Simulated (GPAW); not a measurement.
Consider Sn (Fd-3m).

```xyz
2
Lattice="0.0000 3.2333 3.2333 3.2333 0.0000 3.2333 3.2333 3.2333 0.0000" Properties=species:S:1:pos:R:3 pbc="T T T"
Sn    4.8500    4.8500    4.8500
Sn    3.2333    3.2333    3.2333
```

Absorber: atom 1, with 4 Sn at 2.80 Å (tetrahedral, site symmetry -43m). Method: GPAW, PBE, excited-electron core hole (neutral cell), 8-atom cell with 6.5 Å between holes, 4×4×4 k points, dipole transitions, Gaussian full width 8.49 eV.

The database entry behind the starting cell differs from later determinations by our own check (about 0.3 % short, nanocrystals), so it need not match the best structure at ambient conditions.

Where do the maxima of the Sn K edge fall?

Main maxima up to 28 eV above the zero (height): 5.0 eV (1.20). A K edge sees empty p states on the absorber. 

The Sn K spectrum (energy from the lowest empty level; intensity scaled to a mean of 1 over the first 20 eV):

| E (eV) | intensity |
| --- | --- |
| -2.00 | 0.46 |
| -1.25 | 0.57 |
| -0.50 | 0.69 |
| 0.25 | 0.81 |
| 1.00 | 0.92 |
| 1.75 | 1.01 |
| 2.50 | 1.09 |
| 3.25 | 1.15 |
| 4.00 | 1.19 |
| 4.75 | 1.20 |
| 5.50 | 1.20 |
| 6.25 | 1.18 |
| 7.00 | 1.16 |
| 7.75 | 1.12 |
| 8.50 | 1.08 |
| 9.25 | 1.03 |
| 10.00 | 0.99 |
| 10.75 | 0.95 |
| 11.50 | 0.92 |
| 12.25 | 0.89 |
| 13.00 | 0.88 |
| 13.75 | 0.87 |
| 14.50 | 0.87 |
| 15.25 | 0.88 |
| 16.00 | 0.89 |
| 16.75 | 0.91 |
| 17.50 | 0.92 |
| 18.25 | 0.93 |
| 19.00 | 0.94 |
| 19.75 | 0.94 |
| 20.50 | 0.94 |
| 21.25 | 0.94 |
| 22.00 | 0.94 |
| 22.75 | 0.94 |
| 23.50 | 0.94 |
| 24.25 | 0.94 |
| 25.00 | 0.95 |
| 25.75 | 0.95 |
| 26.50 | 0.96 |
| 27.25 | 0.96 |
| 28.00 | 0.97 |
| 28.75 | 0.97 |
| 29.50 | 0.98 |
| 30.25 | 0.98 |
| 31.00 | 0.98 |
| 31.75 | 0.98 |

The script folds with a Gaussian, whereas the core hole's own line is a Lorentzian, so the onset is too steep and the first peak too high. Lifetime broadening is put in by hand, and intensities beyond about 20 eV depend on it and on the partial waves. The structure is a published determination, not relaxed.

What the underlying runs cost (GPAW, PBE, Sn, cutoff 430 eV), all on 4 MPI ranks of Intel Xeon 6975P-C (Granite Rapids), shared host:

| run | atoms | k-mesh | spectrum's k-mesh | empty bands | core hole | wall time |
| --- | --- | --- | --- | --- | --- | --- |
| SCF | 2 | 7×7×7 | – | – | – | 4.6 s |
| core-level spectrum | 8 | 4×4×4 | 4×4×4 | 163 | XCH | 61 s |

[Banner, clock and machine lines of the logs are left out without a mark of their own.]

[Logs are printed without paths, hosts, clocks, repeated set-up lines and the standing remarks that a program may print on its own settings, such as how far it seeks lower states.]

[Hosts, paths, dates, database ids (printed as entryN), source tags and the programs' standing remarks are cut or masked in the printed files.]

[Lists of maxima count a maximum above −3 eV only where it reaches 4 % of the highest in the window and stands out from its surroundings by 2 % of it (1.5 % where it reaches 55 %); shoulders and weaker maxima are passed over, and of the rest the first, up to two pre-edge ones and the few strongest are named.]
